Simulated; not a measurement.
**CsBr (Pm-3m): refractive index against wavelength**

The refractive index of CsBr (Pm-3m) below the direct gap (4.53 eV on the mesh) is read from one computed spectrum, n = √(Re ε).

Symmetry: Pm-3m, No. 221, cubic system. Conventional cell: a = 4.286 Å, b = 4.286 Å, c = 4.286 Å, α = 90.00°, β = 90.00°, γ = 90.00°. Cs on site a has 8 Br at 3.71 Å as nearest neighbours. Br on site b is surrounded by 8 Cs at 3.71 Å.

Method: PBE, independent particles, k-mesh 8×8×8 with interpolation inside its cells, Gaussian parameter 0.15 eV.

Launch of the response step: `dft run input.yaml --threads 4 --pin off --max-ram 8192MiB --backend cpu --events-out ev --progress --plain --runs-dir out`. The run took 8 s, on 4 threads of Intel(R) Xeon(R) Platinum 8488C (Sapphire Rapids), on a shared host.

```tsv
wavelength (nm)	photon energy E (eV)	n
1064	1.165	1.8466
850	1.459	1.8544
700	1.771	?
633	1.959	1.8726
532	2.331	1.8907
450	2.755	1.9175
405	3.061	1.9418
```

In the single-oscillator model n² − 1 = E₀E_d/(E₀² − E²), so 1/(n² − 1) = E₀/E_d − E²/(E₀E_d) is linear in E².

Working, on the rows shown:

| x = E² (eV²) | y = 1/(n² − 1) |
| --- | --- |
| 1.35784 | 0.41495 |
| 2.12762 | 0.410038 |
| 3.83641 | 0.398942 |
| 5.43137 | 0.388388 |
| 7.59115 | 0.37358 |
| 9.37179 | 0.360934 |

Means: x̄ = 4.9527, ȳ = 0.39114. Σ(x − x̄)(y − ȳ) = -0.3288, Σ(x − x̄)² = 48.87. Slope = -0.3288 / 48.87 = -0.006729; intercept = ȳ − slope · x̄ = 0.42446. Turned back into n, the line misses the rows shown by at most 0.00093.

**Question.** Predict the last column of the withheld row from the fit.

**Answer.** At x = 3.1372 the line gives y = 0.40335, that is 1.8653. The run gave 1.8650, so the interpolation is off by 0.00026, 0.3 % of the range in the table.

Refitted with all rows, the slope is -0.006733 and the intercept 0.42451. These give E₀ = √(intercept/−slope) = 7.94 eV and E_d = E₀/intercept = 18.7 eV; E₀ is 1.8 times the direct gap. The electronic limit at long wavelengths, without lattice vibrations, is n = √(1 + 1/intercept) = 1.832. The cell comes from an older database entry, whose edges can be off by a per cent or so. Excitons are left out and so are local fields; PBE gaps are as a rule too small. Spin-orbit coupling is left out.

[Logs are printed without paths, hosts, clocks, repeated set-up lines and the standing remarks that a program may print on its own settings, such as how far it seeks lower states.]
